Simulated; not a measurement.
# Lattice dynamics of BN (Fmm2)

Aim: the vibrations of BN (Fmm2), their spectra, and whether the structure is stable.

Calculated with an electronic-structure code; DFT LDA, scalar-relativistic, plane waves, PAW; PAW set soft_1.

**1. Set-up**

The structure is orthorhombic, space group Fmm2 (No. 42). Conventional cell: a = 2.503 Å, b = 6.991 Å, c = 4.332 Å, α = 90.00°, β = 90.00°, γ = 90.00°. B has 3 N at 1.44 Å nearest. Nearest to N lie 3 B at 1.44 Å. Farther neighbours and most contacts between anions are not listed.

Structure file:

```cif
data_structure
_symmetry_space_group_name_H-M 'P 1'
_symmetry_Int_Tables_number 1
_cell_length_a 4.1121
_cell_length_b 2.5017
_cell_length_c 3.7127
_cell_angle_alpha 80.290
_cell_angle_beta 36.846
_cell_angle_gamma 62.865
_cell_volume 18.95
loop_
_atom_site_label
_atom_site_type_symbol
_atom_site_fract_x
_atom_site_fract_y
_atom_site_fract_z
_atom_site_occupancy
B1 B 0.00005 0.00005 0.99995 1
N2 N 0.66665 0.66665 0.33335 1
```

**2. Relaxation**

Harmonic phonons are second derivatives at a point where the forces vanish, and they are wanted at zero stress, so atoms and cell are relaxed first.

input.yaml reads:

```yaml
crystal:
  lattice:
    - [0.0, 3.49531583, 2.16609124]
    - [1.2516321, 0.0, 2.16609124]
    - [1.2516321, 3.49531583, 0.0]
  atoms:
    - { symbol: B, position: [4.865e-05, 4.865e-05, 0.99995135] }
    - { symbol: "N", position: [0.66665134, 0.66665134, 0.33334866] }
kpoints:
  mp_grid: { grid: [12, 12, 12] }
hamiltonian:
  xc: lda
  pseudopotentials: { kind: paw, paw: { folder: soft_1 }, xc_functional: pbe }
scf:
  occupations: { method: gaussian, width: 0.02 }
output:
  forces: true
  stress: true
  eigenvalues: true
  write_density: true
  write_potential: true
  elf: true
  volumetric_format: npy
relax:
  adjacent_minimum: "off"
  f_tol: 0.005
  max_steps: 80
  cell: { stress_tol: 0.05 }
```

The run is started by

```
$ dft run input.yaml --threads 4 --pin off --max-ram 10240MiB --backend cpu --events-out ev --progress --plain --runs-dir out
```

Numbers of over 12 decimals in the logs are rounded to 6 here.

What it wrote:

```text
Engine: dft, aarch64-unknown-linux-gnu
Pseudopotentials: kind: paw
Pseudopotential: B, paw, valence charge 3, recommended cutoff 420 eV (normal), soft_1/B.paw
Pseudopotential: N, paw, valence charge 5, recommended cutoff 420 eV (normal), soft_1/N.paw
Functional definition: SPW92
  exchange = slater_x
  correlation = pw_c
Crystal: 2 atoms, lattice volume = 18.953 Å³
Basis set: ecut = 420 eV, 365 PW (Γ)
Bands: 8, of which v1, the nominal top of the filled ones, is band 4 counted from 1 (3 counted from 0)
Symmetry: 4 space group operations
Space group: Fmm2 (ITA 42), of the structure as read, at distance tolerance 2.7e-5 Å
k-points: 280 of 1728 (time reversal used)
Non-local potential: B, projectors of the file, l = 0: 2, l = 1: 2, l = 2: 1
Non-local potential: N, projectors of the file, l = 0: 2, l = 1: 2, l = 2: 1
PAW form: soft (Blöchl's): semilocal exchange-correlation on the pseudo side does not see the compensation charge
PAW frozen core: B, regenerated for the run's functional, and the local potential with it (the file was generated under x = pbe(κ = 0.804, μ = 0.219515), c = pbe(β = 0.066725))
PAW frozen core: N, regenerated for the run's functional, and the local potential with it (the file was generated under x = pbe(κ = 0.804, μ = 0.219515), c = pbe(β = 0.066725))
PAW one-centre angular grid: B, 110 points (default); XC on 64 Gauss nodes
PAW one-centre angular grid: N, 110 points (default); XC on 64 Gauss nodes
Initial density: superposition of atomic densities (chi_scale 0.1, normalization cell, long waves kept (reshape's long-wave potential 0.01 eV rms))
Initial wavefunctions: pseudopotential atomic-orbital guess
Functional: x = slater, c = lda
SCF iter   1: F=—  HF=-527.771308 eV  |F-HF|=—  |Δ(HF+E_count)|=         —  Δρ=1.41e-1  dr2=3.76e0  ethr=3.10e-3  ⟨swp⟩=4.8  Hψ=15346  notcnv=0
preconditioner: auto → none  [insulator: Δε(μ)=5.285 eV  Ē_g=19.554 eV  σ=0.020 eV  W_gap=1.00  n_scr=2 (ndim 8)  ℏωp=24.1 eV  f_vac=0.000  D(μ)=0.00/eV (n_scr^D=0)  ε∞_Penn≈2.5]
SCF iter   2: F=—  HF=-526.503901 eV  |F-HF|=—  |Δ(HF+E_count)|=    1.27e0  Δρ=7.01e-2  dr2=5.17e-1  ethr=3.10e-3  ⟨swp⟩=3.0  Hψ=7601  notcnv=0
SCF iter   3: F=—  HF=-526.355142 eV  |F-HF|=—  |Δ(HF+E_count)|=   1.49e-1  Δρ=2.22e-2  dr2=5.37e-2  ethr=3.10e-3  ⟨swp⟩=2.3  Hψ=5208  notcnv=0
SCF iter   4: F=—  HF=-526.340455 eV  |F-HF|=—  |Δ(HF+E_count)|=   1.47e-2  Δρ=7.38e-3  dr2=5.26e-3  ethr=6.71e-4  ⟨swp⟩=1.7  Hψ=3971  notcnv=0
SCF iter   5: F=—  HF=-526.339367 eV  |F-HF|=—  |Δ(HF+E_count)|=   1.09e-3  Δρ=9.23e-4  dr2=7.31e-5  ethr=6.58e-5  ⟨swp⟩=3.1  Hψ=4554  notcnv=0
SCF iter   6: F=—  HF=-526.339362 eV  |F-HF|=—  |Δ(HF+E_count)|=   5.60e-6  Δρ=9.83e-5  dr2=9.50e-7  ethr=9.14e-7  ⟨swp⟩=1.1  Hψ=2420  notcnv=0
SCF iter   7: F=-526.339362 eV  HF=-526.339362 eV  |F-HF|=1.62e-8  |Δ(HF+E_count)|=   1.67e-7  Δρ=1.35e-5  dr2=2.17e-8  ethr=1.25e-9  ⟨swp⟩=9.3  Hψ=15979  notcnv=0
SCF 1 converged in 7 iterations: F = -526.339362 eV  dr2 = 2.17e-8
  greatest PAW one-centre occupation: 0.793 electrons in one spin orbital (limit 2), on the N atom at site 1 (counted from 0), in its partial waves of l = 0
relax step   1: F+E_penalty+E_count = -526.33936160 eV  Δ(F+E_penalty+E_count) = +0.000e0 eV  max|allowed force component| = 1.036e-2 eV/Å  Δτ_max = 0.0000 Å  P = -4.385 GPa  Ω = 18.953 Å³  (7 SCF iters, dr2 threshold 1.00e-7 eV, accepted)
Crystal: 2 atoms, lattice volume = 18.452 Å³
Basis set: ecut = 420 eV, 349 PW (Γ)
Initial density: handed on by an earlier stage of this run
Initial wavefunctions: those handed on with the density
iter 1 solved again at ethr=6.03e-5 eV; its pass at ethr=3.10e-3 eV (dr2=4.83e-3 eV) is discarded
SCF iter   1: F=—  HF=-526.348431 eV  |F-HF|=—  |Δ(HF+E_count)|=         —  Δρ=4.44e-3  dr2=5.05e-3  ethr=6.03e-5  ⟨swp⟩=1.0  Hψ=20394  notcnv=0
preconditioner: auto → none  [insulator: Δε(μ)=3.640 eV  Ē_g=18.422 eV  σ=0.020 eV  W_gap=1.00  n_scr=2 (ndim 8)  ℏωp=24.4 eV  f_vac=0.000  D(μ)=0.00/eV (n_scr^D=0)  ε∞_Penn≈2.8]
SCF iter   2: F=—  HF=-526.346647 eV  |F-HF|=—  |Δ(HF+E_count)|=   1.78e-3  Δρ=2.08e-3  dr2=5.56e-4  ethr=6.03e-5  ⟨swp⟩=2.8  Hψ=4398  notcnv=0
SCF iter   3: F=—  HF=-526.346481 eV  |F-HF|=—  |Δ(HF+E_count)|=   1.66e-4  Δρ=5.72e-4  dr2=6.72e-5  ethr=6.95e-6  ⟨swp⟩=2.4  Hψ=4000  notcnv=0
SCF iter   4: F=—  HF=-526.346466 eV  |F-HF|=—  |Δ(HF+E_count)|=   1.48e-5  Δρ=1.62e-4  dr2=1.82e-6  ethr=8.40e-7  ⟨swp⟩=2.5  Hψ=3357  notcnv=0
SCF iter   5: F=-526.346466 eV  HF=-526.346466 eV  |F-HF|=7.47e-9  |Δ(HF+E_count)|=   3.72e-7  Δρ=9.37e-6  dr2=1.15e-8  ethr=2.50e-9  ⟨swp⟩=8.8  Hψ=15266  notcnv=0
SCF 2 converged in 5 iterations: F = -526.346466 eV  dr2 = 1.15e-8
  greatest PAW one-centre occupation: 0.794 electrons in one spin orbital (limit 2), on the N atom at site 1 (counted from 0), in its partial waves of l = 0
relax step   2: F+E_penalty+E_count = -526.34646623 eV  Δ(F+E_penalty+E_count) = -7.105e-3 eV  max|allowed force component| = 8.412e-3 eV/Å  Δτ_max = 0.0001 Å  P = -1.718 GPa  Ω = 18.452 Å³  energy of the carried Pulay correction = +1.389e-3 eV  (5 SCF iters, dr2 threshold 2.00e-7 eV, accepted)
Crystal: 2 atoms, lattice volume = 17.830 Å³
Basis set: ecut = 420 eV, 333 PW (Γ)
iter 1 solved again at ethr=7.26e-5 eV; its pass at ethr=3.10e-3 eV (dr2=5.80e-3 eV) is discarded
SCF iter   1: F=—  HF=-526.352568 eV  |F-HF|=—  |Δ(HF+E_count)|=         —  Δρ=5.04e-3  dr2=6.43e-3  ethr=7.26e-5  ⟨swp⟩=1.0  Hψ=20755  notcnv=0
preconditioner: auto → none  [insulator: Δε(μ)=3.537 eV  Ē_g=18.595 eV  σ=0.020 eV  W_gap=1.00  n_scr=2 (ndim 8)  ℏωp=24.9 eV  f_vac=0.000  D(μ)=0.00/eV (n_scr^D=0)  ε∞_Penn≈2.8]
SCF iter   2: F=—  HF=-526.350394 eV  |F-HF|=—  |Δ(HF+E_count)|=   2.17e-3  Δρ=2.43e-3  dr2=7.24e-4  ethr=7.26e-5  ⟨swp⟩=2.8  Hψ=4373  notcnv=0
SCF iter   3: F=—  HF=-526.350200 eV  |F-HF|=—  |Δ(HF+E_count)|=   1.94e-4  Δρ=7.27e-4  dr2=9.75e-5  ethr=9.05e-6  ⟨swp⟩=2.1  Hψ=4151  notcnv=0
SCF iter   4: F=—  HF=-526.350184 eV  |F-HF|=—  |Δ(HF+E_count)|=   1.52e-5  Δρ=2.09e-4  dr2=2.95e-6  ethr=1.22e-6  ⟨swp⟩=2.4  Hψ=3294  notcnv=0
SCF iter   5: F=-526.350185 eV  HF=-526.350185 eV  |F-HF|=7.72e-9  |Δ(HF+E_count)|=   7.04e-7  Δρ=1.03e-5  dr2=1.29e-8  ethr=2.50e-9  ⟨swp⟩=6.7  Hψ=13274  notcnv=0
SCF 3 converged in 5 iterations: F = -526.350185 eV  dr2 = 1.29e-8
  greatest PAW one-centre occupation: 0.795 electrons in one spin orbital (limit 2), on the N atom at site 1 (counted from 0), in its partial waves of l = 0
relax step   3: F+E_penalty+E_count = -526.35018512 eV  Δ(F+E_penalty+E_count) = -3.719e-3 eV  max|allowed force component| = 4.765e-3 eV/Å  Δτ_max = 0.0001 Å  P = +0.365 GPa  Ω = 17.830 Å³  energy of the carried Pulay correction = +3.169e-3 eV  (5 SCF iters, dr2 threshold 2.00e-7 eV, accepted)
[... from here on, the SCF cycles and remarks between the steps are left out ...]
relax step   4: F+E_penalty+E_count = -526.35032257 eV  Δ(F+E_penalty+E_count) = -1.375e-4 eV  max|allowed force component| = 2.942e-3 eV/Å  Δτ_max = 0.0001 Å  P = +0.117 GPa  Ω = 17.800 Å³  energy of the carried Pulay correction = +3.259e-3 eV  (3 SCF iters, dr2 threshold 2.00e-7 eV, accepted)
relax step   5: F+E_penalty+E_count = -526.35034614 eV  Δ(F+E_penalty+E_count) = -2.357e-5 eV  max|allowed force component| = 9.672e-4 eV/Å  Δτ_max = 0.0001 Å  P = +0.003 GPa  Ω = 17.793 Å³  energy of the carried Pulay correction = +3.277e-3 eV  (3 SCF iters, dr2 threshold 9.97e-8 eV, accepted)
relax step   6: F+E_penalty+E_count = -526.34814468 eV  Δ(F+E_penalty+E_count) = +2.201e-3 eV  max|allowed force component| = 9.276e-4 eV/Å  Δτ_max = 0.0000 Å  P = -0.233 GPa  Ω = 17.793 Å³  stress off target by 3.20e-1 GPa  SCF on the basis re-selected at this cell (its energy is not comparable with the rows above)  (5 SCF iters)
relax step   7: F+E_penalty+E_count = -526.34904804 eV  Δ(F+E_penalty+E_count) = -9.034e-4 eV  max|allowed force component| = 4.661e-3 eV/Å  Δτ_max = 0.0001 Å  P = +0.076 GPa  Ω = 17.554 Å³  energy of the carried Pulay correction = +7.438e-4 eV  (5 SCF iters, dr2 threshold 2.00e-7 eV, accepted)
relax step   8: F+E_penalty+E_count = -526.34891461 eV  Δ(F+E_penalty+E_count) = +1.334e-4 eV  max|allowed force component| = 3.323e-4 eV/Å  Δτ_max = 0.0001 Å  P = +0.006 GPa  Ω = 17.604 Å³  energy of the carried Pulay correction = +5.905e-4 eV  (4 SCF iters, dr2 threshold 3.07e-8 eV, accepted)
relax step   9: F+E_penalty+E_count = -526.34837666 eV  Δ(F+E_penalty+E_count) = +5.379e-4 eV  max|allowed force component| = 3.146e-4 eV/Å  Δτ_max = 0.0000 Å  P = -0.025 GPa  Ω = 17.604 Å³  stress off target by 5.97e-2 GPa  SCF on the basis re-selected at this cell (its energy is not comparable with the rows above)  (5 SCF iters)
relax step  10: F+E_penalty+E_count = -526.34848003 eV  Δ(F+E_penalty+E_count) = -1.034e-4 eV  max|allowed force component| = 1.005e-3 eV/Å  Δτ_max = 0.0000 Å  P = -0.001 GPa  Ω = 17.573 Å³  energy of the carried Pulay correction = +9.759e-5 eV  (4 SCF iters, dr2 threshold 8.92e-9 eV, accepted)
iter 1 solved again at ethr=5.43e-8 eV; its pass at ethr=3.10e-3 eV (dr2=4.34e-6 eV) is discarded
SCF iter   1: F=—  HF=-526.348380 eV  |F-HF|=—  |Δ(HF+E_count)|=         —  Δρ=1.67e-5  dr2=1.14e-8  ethr=5.43e-8  ⟨swp⟩=3.3  Hψ=21691  notcnv=0
preconditioner: auto → none  [insulator: Δε(μ)=3.398 eV  Ē_g=18.591 eV  σ=0.020 eV  W_gap=1.00  n_scr=2 (ndim 8)  ℏωp=25.1 eV  f_vac=0.000  D(μ)=0.00/eV (n_scr^D=0)  ε∞_Penn≈2.8]
SCF iter   2: F=—  HF=-526.348380 eV  |F-HF|=—  |Δ(HF+E_count)|=   3.96e-8  Δρ=7.87e-6  dr2=2.67e-9  ethr=1.42e-10  ⟨swp⟩=2.1  Hψ=3089  notcnv=0
SCF iter   3: F=—  HF=-526.348380 eV  |F-HF|=—  |Δ(HF+E_count)|=   1.72e-9  Δρ=2.62e-6  dr2=8.22e-10  ethr=3.34e-11  ⟨swp⟩=2.5  Hψ=3454  notcnv=0
SCF iter   4: F=-526.348380 eV  HF=-526.348380 eV  |F-HF|=1.59e-12  |Δ(HF+E_count)|=  2.22e-10  Δρ=3.46e-7  dr2=7.20e-12  ethr=1.00e-12  ⟨swp⟩=4.1  Hψ=9819  notcnv=0
SCF 11 converged in 4 iterations: F = -526.348380 eV  dr2 = 7.20e-12
relax step  11: F+E_penalty+E_count = -526.34837978 eV  Δ(F+E_penalty+E_count) = +1.003e-4 eV  max|allowed force component| = 9.924e-4 eV/Å  Δτ_max = 0.0000 Å  P = -0.005 GPa  Ω = 17.573 Å³  stress off target by 1.27e-2 GPa  SCF on the basis re-selected at this cell (its energy is not comparable with the rows above)  (4 SCF iters)
basis re-selected at this cell: Δ(F+E_penalty+E_count) = +1.003e-4 eV, ΔP = -0.004 GPa vs the last step (what re-selecting the basis moved, of the pressure what is left beyond the Pulay correction that the steps carried, after the strain that the cell walked since its last selection, with what the two solves' SCF thresholds leave and, on support functions, any second-order correction that the steps lacked; it is no m [...]
SCF converged after 4 iterations
Free energy (F): -526.348380 eV
Harris-Foulkes:  -526.348380 eV  (|F-HF|=1.59e-12)
Internal energy: -526.348380 eV  (E = F + TS)
E sigma→0 (E₀):  -526.348380 eV
Fermi energy:    6.550530 eV
--- Per-component energies (eV) ---
  E_band       = -19.281139
  E_kinetic    = 181.871048
  E_local      = -326.112065  (includes V_loc(G=0)·N_el)
  E_nonlocal   = 45.161715
  E_hartree    = 109.056105
  E_xc         = -91.070269
  E_vxc        = -112.918320  (∫ρ·V_xc dr)
  E_paw        = -192.053238  (= ΣΔE_a)
  E_vpaw       = -25.396590  (= ΣTr[D̂ρ^β])
  E_aug_tail   = 0.000893  (compensation charges beyond the density's cutoff)
  E_ewald      = -253.328447
  E_core_change = 0.125878  (= ΣΔE_core)
  E_smearing   = -0.000000  (= −TS)
  E_closure    = 0.000000  (closes the sum)
  Σ components = -526.348380   (vs F -526.348380, Δ=0.00e0)
--- Forces (eV/Å), atoms counted from 1 ---
  atom   1  B     -0.00000000     0.00000000    -0.00099240
  atom   2  N      0.00000000    -0.00000000     0.00099246
  max |Σ_I F_I| component: 5.90e-8 eV/Å
--- Stress (GPa, compression-positive) ---
       -0.001118      -0.000000       0.000000
       -0.000000      -0.012744      -0.000000
        0.000000      -0.000000      -0.000010
  P = ⅓ Tr σ = -0.0046 GPa (-0.046 kbar)
--- Band table (eV; the first three rows and the last of 280) ---
  k-point 0: bands = ["-13.0190", "0.5430", "3.4094", "3.4121", "9.7135", "16.3536", "16.4687", "17.9289"]
  k-point 1: bands = ["-12.8755", "0.6610", "2.8544", "3.1450", "10.0437", "16.3585", "16.9866", "17.4181"]
  k-point 2: bands = ["-12.4533", "1.0036", "1.4701", "2.5011", "10.9101", "16.0447", "16.2301", "18.6117"]
  k-point 279: bands = ["-9.7594", "-4.3584", "0.5589", "4.4847", "10.8457", "14.3373", "16.9217", "18.7688"]
--- Relaxed structure (8 steps of the walk, 8 accepted, 3 SCFs on fresh bases) ---
  F+E_penalty+E_count = -526.34837978 eV   max|allowed force component| = 9.924e-4 eV/Å   (the final SCF, on the basis selected at the relaxed cell)
  cell:  # Å, volume = 17.5732 Å³
    - [1.3412946266089943e-17, 3.278775, 2.152787]
    - [1.244825, 4.304383897953623e-18, 2.152787]
    - [1.244825, 3.278775, 8.046258131301962e-19]
  atoms:
    - { symbol: B, position: [0.000127922, 0.000127922, 0.999872] }
    - { symbol: N, position: [0.666572, 0.666572, 0.333428] }
```

Run time: 18 s. Hardware: 4 threads of Arm Neoverse V1, shared host; peak memory 0.36 GiB; 69 s of CPU time.

The steps of the relaxation:

```
step  energy less that of the first step (eV)  largest force component (eV/Å)  pressure (GPa)  volume (Å³)
   1                                   0.0000                          0.0104           -4.39        18.95
   2                                  -0.0071                          0.0084           -1.72        18.45
   3                                  -0.0108                          0.0048            0.37        17.83
   4                                  -0.0110                          0.0029            0.12        17.80
   5                                  -0.0110                          0.0010            0.00        17.79
  6*                                  -0.0088                          0.0009           -0.23        17.79
   7                                  -0.0097                          0.0047            0.08        17.55
   8                                  -0.0096                          0.0003            0.01        17.60
  9*                                  -0.0090                          0.0003           -0.03        17.60
  10                                  -0.0091                          0.0010            0.00        17.57
 11*                                  -0.0090                          0.0010            0.00        17.57
```

Relaxation steps marked * repeat the geometry before them on a plane-wave basis chosen anew for their cell, so energy and pressure can jump there.

The run keeps the 4 symmetry operations that it works with, so distortions that break them were not tested.

```
conventional cell, symmetrised  before  after  change
                         a (Å)   2.503  2.490  -0.5 %
                         b (Å)   6.991  6.558  -6.2 %
                         c (Å)   4.332  4.306  -0.6 %
              volume (Å³/atom)    9.48   8.79  -7.3 %
```

Final coordinates:

```cif
data_structure
_symmetry_space_group_name_H-M 'P 1'
_symmetry_Int_Tables_number 1
_cell_length_a 3.9224
_cell_length_b 2.4868
_cell_length_c 3.5071
_cell_angle_alpha 79.766
_cell_angle_beta 38.603
_cell_angle_gamma 61.632
_cell_volume 17.57
loop_
_atom_site_label
_atom_site_type_symbol
_atom_site_fract_x
_atom_site_fract_y
_atom_site_fract_z
_atom_site_occupancy
B1 B 0.00013 0.00013 0.99987 1
N2 N 0.66657 0.66657 0.33343 1
```

Numbers from this step:

```yaml
pressure: -0.004624 GPa
gap_on_the_k_mesh: 3.398 eV
volume_per_atom: 8.787 Å³
direct_gap_on_mesh: 4.442 eV
```

Valence density in the ac plane of the conventional cell at fractional y = 0.000, with atoms of B and N within 0.2 Å of it. It is the smooth field of the valence electrons, not physical close to the nuclei.

Ten even steps from '0' (0.2 e/Å³) to '9' (3.8 e/Å³):
```
1111111111111111
2211100000001112
3221000000000122
4321100000001123
5532100000001235
8753210000012357
9975210000012579
9986321000123699
8997432111234799
9997432111234799
8875432111234578
4443332101233344
2222221000122222
1111111111111111
0000111222111000
0000012232210000
0000112343211000
0000123555321000
0001235787532100
0001257999752100
0012369999863210
1123479989974321
1123479999974321
1123457888754321
0123334444433321
0012222222222210
```
Columns run along a (2.5 Å), rows up along c (4.3 Å), edges of the conventional cell, whose origin can differ from the input's. Atoms in or near the plane, at fractional coordinates: B at (0.00, 0.00), B at (0.50, 0.50), N at (0.50, 0.17), N at (0.00, 0.67).

ELF in the ac plane of the conventional cell at fractional y = 0.000, with atoms of B and N within 0.2 Å of it. It is the smooth field of the valence electrons, not physical close to the nuclei.

Values, 24 rows by 16 columns, each cell a mean:
```
0.09 0.08 0.17 0.35 0.49 0.53 0.51 0.48 0.48 0.50 0.52 0.52 0.47 0.31 0.16 0.10
0.43 0.43 0.42 0.41 0.36 0.30 0.26 0.24 0.23 0.24 0.26 0.29 0.33 0.35 0.38 0.43
0.80 0.78 0.71 0.56 0.40 0.25 0.15 0.09 0.07 0.09 0.14 0.23 0.38 0.56 0.71 0.79
0.92 0.89 0.82 0.70 0.51 0.29 0.14 0.07 0.04 0.06 0.13 0.29 0.51 0.71 0.83 0.88
0.84 0.84 0.80 0.74 0.60 0.41 0.22 0.10 0.06 0.09 0.21 0.41 0.62 0.76 0.82 0.83
0.61 0.61 0.67 0.71 0.66 0.54 0.34 0.19 0.12 0.18 0.34 0.55 0.68 0.73 0.70 0.64
0.24 0.32 0.52 0.69 0.74 0.68 0.51 0.31 0.22 0.30 0.51 0.69 0.75 0.71 0.56 0.34
0.08 0.20 0.49 0.74 0.82 0.80 0.65 0.42 0.30 0.41 0.64 0.80 0.82 0.75 0.49 0.19
0.17 0.29 0.62 0.83 0.89 0.87 0.73 0.43 0.28 0.41 0.72 0.86 0.89 0.81 0.59 0.32
0.46 0.57 0.77 0.89 0.92 0.88 0.69 0.30 0.15 0.31 0.66 0.87 0.91 0.88 0.76 0.55
0.67 0.72 0.82 0.88 0.89 0.81 0.48 0.09 0.04 0.15 0.46 0.80 0.88 0.87 0.81 0.71
0.67 0.69 0.75 0.79 0.75 0.56 0.21 0.02 0.02 0.03 0.27 0.55 0.73 0.79 0.75 0.69
0.48 0.50 0.52 0.52 0.47 0.31 0.16 0.10 0.09 0.08 0.17 0.35 0.49 0.53 0.51 0.48
0.23 0.24 0.26 0.29 0.33 0.35 0.38 0.43 0.43 0.43 0.42 0.41 0.36 0.30 0.26 0.24
0.07 0.09 0.14 0.23 0.38 0.56 0.71 0.79 0.80 0.78 0.71 0.56 0.40 0.25 0.15 0.09
0.04 0.06 0.13 0.29 0.51 0.71 0.83 0.88 0.92 0.89 0.82 0.70 0.51 0.29 0.14 0.07
0.06 0.09 0.21 0.41 0.62 0.76 0.82 0.83 0.84 0.84 0.80 0.74 0.60 0.41 0.22 0.10
0.12 0.18 0.34 0.55 0.68 0.73 0.70 0.64 0.61 0.61 0.67 0.71 0.66 0.54 0.34 0.19
0.22 0.30 0.51 0.69 0.75 0.71 0.56 0.34 0.24 0.32 0.52 0.69 0.74 0.68 0.51 0.31
0.30 0.41 0.64 0.80 0.82 0.75 0.49 0.19 0.08 0.20 0.49 0.74 0.82 0.80 0.65 0.42
0.28 0.41 0.72 0.86 0.89 0.81 0.59 0.32 0.17 0.29 0.62 0.83 0.89 0.87 0.73 0.43
0.15 0.31 0.66 0.87 0.91 0.88 0.76 0.55 0.46 0.57 0.77 0.89 0.92 0.88 0.69 0.30
0.04 0.15 0.46 0.80 0.88 0.87 0.81 0.71 0.67 0.72 0.82 0.88 0.89 0.81 0.48 0.09
0.02 0.03 0.27 0.55 0.73 0.79 0.75 0.69 0.67 0.69 0.75 0.79 0.75 0.56 0.21 0.02
```
Columns run along a (2.5 Å), rows up along c (4.3 Å), edges of the conventional cell, whose origin can differ from the input's. Atoms in or near the plane, at fractional coordinates: B at (0.00, 0.00), B at (0.50, 0.50), N at (0.50, 0.17), N at (0.00, 0.67).

[end of part 1 of 4]

[Logs are printed without paths, hosts, clocks, repeated set-up lines and the standing remarks that a program may print on its own settings, such as how far it seeks lower states.]

[Hosts, paths, dates, database ids (printed as entryN), source tags and the programs' standing remarks are cut or masked in the printed files.]
